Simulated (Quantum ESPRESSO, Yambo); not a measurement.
Two runs on LiBr (Fm-3m).

```
Li Br
1.0
     0.00000    2.75065    2.75065
     2.75065    0.00000    2.75065
     2.75065    2.75065    0.00000
Li Br
1 1
Direct
  0.00000 0.00000 0.00000
  0.50000 0.50000 0.50000
```

The cell and positions come from the Crystallography Open Database and are kept as given unless a step says otherwise.

The first (Yambo, G0W0 on PBE, norm-conserving files, 4×4×4 mesh, 210 bands, screening to 231.3 eV, Godby-Needs plasmon pole) moved the gap on the mesh from 4.94 eV to 7.90 eV.

What gap does the second give (Yambo, G0W0 on PBE with spin-orbit coupling, norm-conserving files, 4×4×4 mesh, 160 bands, screening to 136.1 eV, Godby-Needs plasmon pole)?

7.60 eV, that is −0.31 eV from the first. Spin-orbit coupling splits the edge states.

In the G0W0 run levels were corrected at 1 k point alone, so a gap called «on the mesh» is the least over those, and an edge elsewhere would be missed.

The 4×4×4 mesh is coarse for this cell, which bears on the long-range parts of exchange and screening.

Wall times in the study that this comes from, which may hold more runs than are used here (LiBr, 2 atoms, cutoff 76 Ry), on shared hosts:

| program | run | level | k-mesh | bands | hardware | wall time |
| --- | --- | --- | --- | --- | --- | --- |
| Quantum ESPRESSO's pw.x | SCF | PBE | 6×6×6 | – | 4 MPI ranks of Arm Neoverse V1 | 5 s |
| Quantum ESPRESSO's pw.x | states at fixed density | PBE | 4×4×4 | 210 | 4 MPI ranks of Arm Neoverse V1 | 15 s |
| Quantum ESPRESSO's pw.x | SCF | PBE, spin-orbit | 6×6×6 | – | 4 MPI ranks of Arm Neoverse V1 | 18 s |
| Quantum ESPRESSO's pw.x | states at fixed density | PBE, spin-orbit | 4×4×4 | 420 | 4 MPI ranks of Arm Neoverse V1 | 92 s |

Each time is that of one step. Some steps read the files of earlier runs, which need not all be listed here.

[Paths, hosts, dates, memory and timing lines, banners, echoed tables and standing remarks are left out of the program output.]

[Logs are printed without paths, hosts, clocks, repeated set-up lines and the standing remarks that a program may print on its own settings, such as how far it seeks lower states.]

[Runs of the session that timed out or met a known fault of the program may be left out.]

[Hosts, paths, dates, database ids (printed as entryN), source tags and the programs' standing remarks are cut or masked in the printed files.]

[This study's Quantum ESPRESSO runs used version 7.5.]
